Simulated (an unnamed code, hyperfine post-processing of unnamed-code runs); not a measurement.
# Where the muon stops in KCaF3, part 2 of 2

Wanted: stable muon positions in KCaF3, their energies and their couplings to electrons and nuclei. The muon is a hydrogen atom in the runs.

unnamed code; PBE.

So far. Step 2 (Start at (-0.002, 0.260, 0.253), cell charge +1): With ¹⁹F at 1.14 Å and ¹⁹F at 1.16 Å as the nearest spin-1/2 nuclei, the zero-field signal is simulated from their dipoles alone. Step 3 (Start at (-0.002, 0.260, 0.253), neutral cell): Nearest to the muon at the end: F 2.49 Å, F 2.50 Å, F 2.51 Å, F 2.52 Å, K 2.57 Å, K 2.65 Å. The cell keeps 1.00 μB; muon coupling A_iso 4572 MHz.

### Step 5. Start at (0.683, 0.640, 0.047), neutral cell

Level of this step: DFT, PBE, plane-wave PAW, PAW set soft_2, collinear spin, scalar-relativistic (unnamed code).

The electron is added to the relaxed positive state, to see whether it binds there.

Contents of input.yaml:

```yaml
crystal:
  lattice:
    - [-4.481726, 4.481726, -4.481726]
    - [-4.481726, -4.481726, -4.481726]
    - [-4.481726, -4.481726, 4.481726]
  atoms:
    - { symbol: Ca, position: [0.0061081255, 0.4966154952, 0.5080185517] }
    - { symbol: Ca, position: [0.4735439469, 0.4812967029, -0.0111040346] }
    - { symbol: Ca, position: [0.509613866, -0.0090584373, 0.5173075622] }
    - { symbol: Ca, position: [-0.0103019692, -0.0017843343, -0.0086247201] }
    - { symbol: K, position: [-0.009218041, -0.0096418428, 0.4831306255] }
    - { symbol: K, position: [0.4671609774, -0.0058828822, 0.0394139766] }
    - { symbol: K, position: [0.4518909044, 0.5143729521, 0.4525278235] }
    - { symbol: K, position: [0.0289394616, 0.4269578153, 0.0529265773] }
    - { symbol: F, position: [0.7307317703, 0.5288871875, 0.2188817731] }
    - { symbol: F, position: [0.2550736192, 0.5553987509, 0.680283906] }
    - { symbol: F, position: [0.2598197793, -0.0487534679, 0.2937387643] }
    - { symbol: F, position: [0.7393108982, 0.0777044184, 0.6776125415] }
    - { symbol: F, position: [0.0448272927, 0.2581315663, 0.804884093] }
    - { symbol: F, position: [0.441947879, 0.2533123738, 0.2146927367] }
    - { symbol: F, position: [0.6070222492, 0.7285294615, 0.867618662] }
    - { symbol: F, position: [-0.0138047873, 0.7228863573, 0.2128256613] }
    - { symbol: F, position: [0.2327919769, 0.2227750112, 0.5074901744] }
    - { symbol: F, position: [0.7607126983, 0.2317032759, 0.036735624] }
    - { symbol: F, position: [0.7457589458, 0.7582539466, 0.4872128741] }
    - { symbol: F, position: [0.2586949997, 0.7524682302, -0.0057277035] }
    - { symbol: H, position: [0.682595407, 0.6403274194, 0.0466045311], spin: 0.8 }
magnetization:
  spin_polarized: true
kpoints:
  mp_grid: { grid: [2, 2, 2] }
scf:
  lower_state_search: "off"
  occupations: { method: fermi_dirac, width: 0.02 }
hamiltonian:
  xc: pbe
output:
  efg:
    contact_densities: true
    quadrupole_moments_barn: { Ca: -0.0408, K: 0.0603 }
  forces: true
# [... lines on directions and stored grids left out ...]
relax:
  f_tol: 0.03
  max_steps: 35
```

Run with:

```
dft run input.yaml --threads 2 --pin off --max-ram 5120MiB --backend cpu --events-out ev --progress --plain --runs-dir out
```

Numbers of over 12 decimals in the logs are rounded to 6 here.

What it wrote:

```text
[...]
Crystal: 21 atoms, lattice volume = 360.077 Å³
Basis set: ecut = 420 eV, 7011 PW (Γ), exchange–correlation on 108×108×108 points (8 copies of the dense FFT grid, shifted against one another)
Bands: 102, of which v1, the nominal top of the filled ones, is band 81 counted from 1 (80 counted from 0)
Symmetry: 1 space group operations
[...]
k-points: 8
[...]
Starting moments: Σ|m| = 0.8 μB on 1 of 21 sites
[...]
SCF iter   1: F=—  HF=-23194.680731 eV  |F-HF|=—  |Δ(HF+E_count)|=         —  Δρ=8.88e-2 (↑8.88e-2 ↓8.69e-2)  dr2=1.11e2  dr2_m=2.38e-1  M=0.007 μB ∫|m|=0.196 μB  β_m=0.30  ethr=3.10e-3  ⟨swp⟩=11.6  Hψ=9555  notcnv=0  defer=48
[...]
- { symbol: Ca, position: [-0.021341, -0.017580, -0.012812] }
    - { symbol: K, position: [-0.021498, -0.027154, 0.459912] }
    - { symbol: K, position: [0.419981, 0.043543, 0.000728023] }
    - { symbol: K, position: [0.486300, 0.476151, 0.469439] }
    - { symbol: K, position: [0.024629, 0.443693, 0.00743271] }
    - { symbol: F, position: [0.765988, 0.485988, 0.212486] }
    - { symbol: F, position: [0.191258, 0.517697, 0.757998] }
    - { symbol: F, position: [0.207466, 0.029064, 0.235828] }
    - { symbol: F, position: [0.771385, 0.029060, 0.668969] }
    - { symbol: F, position: [-0.024472, 0.266577, 0.759445] }
    - { symbol: F, position: [0.443930, 0.268304, 0.229570] }
    - { symbol: F, position: [0.697107, 0.798753, 0.941686] }
    - { symbol: F, position: [0.060705, 0.700684, 0.284647] }
    - { symbol: F, position: [0.270495, 0.214197, 0.551641] }
    - { symbol: F, position: [0.712276, 0.195370, 0.014172] }
    - { symbol: F, position: [0.707369, 0.772220, 0.428040] }
    - { symbol: F, position: [0.280587, 0.751705, 0.016980] }
    - { symbol: H, position: [0.723043, 0.666440, 0.059606] }
[key lines of the parts left out:]
SCF converged after 3 iterations
Magnetization: 0.9982 μB (80.9991 up, 80.0009 down)
Free energy (F): -23166.977246 eV
Fermi energy:    6.809180 eV
```

Run time: 6.5 min. Hardware: 2 threads of Arm Neoverse V1, shared host; peak memory 1 GiB; 13 min of CPU time.

The steps of the relaxation:

| step | energy less that of the first step (eV) | largest force component (eV/Å) |
| --- | --- | --- |
| 1 | 0.0000 | 0.2805 |
| 2 | -0.1183 | 0.3786 |
| 3 | -0.2176 | 0.4290 |
| 4 | -0.3264 | 0.6221 |
| 5 | -0.4531 | 0.3578 |
| 6 | -0.4955 | 0.1603 |
| 7 | -0.5288 | 0.2220 |
| 8 | -0.5566 | 0.1427 |
| 9 | -0.6011 | 0.0965 |
| 10 | -0.6178 | 0.3111 |
| 11 | -0.6333 | 0.1339 |
| 12 | -0.6515 | 0.0922 |
| 13 | -0.6600 | 0.2232 |
| 14 | -0.6737 | 0.0668 |
| 15 | -0.6765 | 0.0810 |
| 16 | -0.6770 | 0.0939 |
| 17 | -0.6776 | 0.0252 |
| 18 | -0.6776 | 0.0252 |

The atoms that moved most (Å):

| atom | dx | dy | dz | length |
| --- | --- | --- | --- | --- |
| F15 | -1.050 | -0.243 | -0.387 | 1.145 |
| F10 | 0.107 | -0.465 | 0.803 | 0.934 |
| F16 | -0.556 | 0.112 | 0.087 | 0.574 |
| F18 | 0.481 | 0.047 | 0.279 | 0.558 |
| F11 | 0.145 | -0.324 | -0.374 | 0.515 |
| F13 | 0.476 | -0.145 | 0.069 | 0.503 |
| H21 | -0.357 | 0.006 | -0.240 | 0.430 |
| F12 | 0.113 | 0.400 | 0.036 | 0.418 |

Final coordinates:

```xyz
21
Lattice="-4.4817 4.4817 -4.4817 -4.4817 -4.4817 -4.4817 -4.4817 -4.4817 4.4817" Properties=species:S:1:pos:R:3 pbc="T T T"
Ca   -4.3979   -4.4602    0.0754
Ca   -4.2446    0.0231   -4.4010
Ca   -4.4374    0.0340    0.1257
Ca    0.2319    0.0406    0.1170
K    -1.8432   -2.0359    2.2792
K    -2.0807    1.6838   -2.0741
K    -6.4173   -2.0584   -2.2095
K    -2.1322   -1.9114   -2.0656
F    -6.5633    0.3026   -4.6587
F    -6.5745   -4.8601    0.2198
F    -2.1170   -0.2574   -0.0031
F    -6.5855    0.3288   -0.5892
F    -4.4887   -4.7080    2.3186
F    -4.2209   -0.2418   -2.1632
F   -10.9244   -4.6759   -2.4837
F    -4.6880   -4.1439   -2.1366
F    -4.6446   -2.2200    0.3000
F    -4.1313    2.2531   -4.0043
F    -8.5495   -2.2090   -4.7128
F    -4.7025   -2.1875   -4.5504
H    -6.4944   -0.0135   -5.9601
```

Nearest to the muon at the end: F 1.02 Å, F 1.34 Å, K 2.65 Å, Ca 2.74 Å, F 2.78 Å, Ca 2.85 Å. The cell keeps 1.00 μB; muon coupling A_iso -0.2150 MHz.

### Step 6. The sites together

| start | cell charge | energy above the lowest of this charge (eV) | nearest atoms (Å) | A_iso (MHz) | Δ (μs⁻¹) |
| --- | --- | --- | --- | --- | --- |
| 1 | +1 | 0.00 | F 1.14, F 1.16 | - | 1.487 |
| 1 | 0 | 0.00 | F 2.49, F 2.50 | 4572 | - |
| 2 | +1 | 0.01 | F 1.14, F 1.16 | - | 1.489 |
| 2 | 0 | 1.05 | F 1.02, F 1.34 | -0.2150 | - |

### Step 7. Results

| Item | Value |
| --- | --- |
| lowest site found, positive muon | F 1.14, F 1.16 Å; Δ 1.487 μs⁻¹ |
| lowest site found, muonium | F 2.49, F 2.50 Å; A_iso 4572 MHz |

In words: The positive muon sits between two fluorines, the F–μ–F state. The lowest neutral state keeps 102 % of free muonium's measured coupling (4463 MHz, which PBE overshoots by a few per cent), a compact atom in a cage. In zero field the polarisation of the positive muon would oscillate slowly, by dipolar coupling to the two nearest spins. Free of nuclear spins, muonium would precess near 14 MHz per mT in a weak transverse field; couplings to neighbouring nuclei split and damp that line. Two starts end with the same nearest neighbours, probably on sites alike in the crystal; the cell's shape and the force tolerance can still part their energies a little. Only a few starting points were tried, so a lower site may exist. The muon is held at rest: its zero-point motion, several tenths of an eV, can reorder sites and changes contact couplings. A charged cell sits in a uniform background, and the muon's images lie only 7.8 Å apart, which can shift site energies by tenths of an eV. Semilocal functionals tend to spread the electron of a neutral centre too far.

[Logs are printed without paths, hosts, clocks, repeated set-up lines and the standing remarks that a program may print on its own settings, such as how far it seeks lower states.]

[Hosts, paths, dates, database ids (printed as entryN), source tags and the programs' standing remarks are cut or masked in the printed files.]
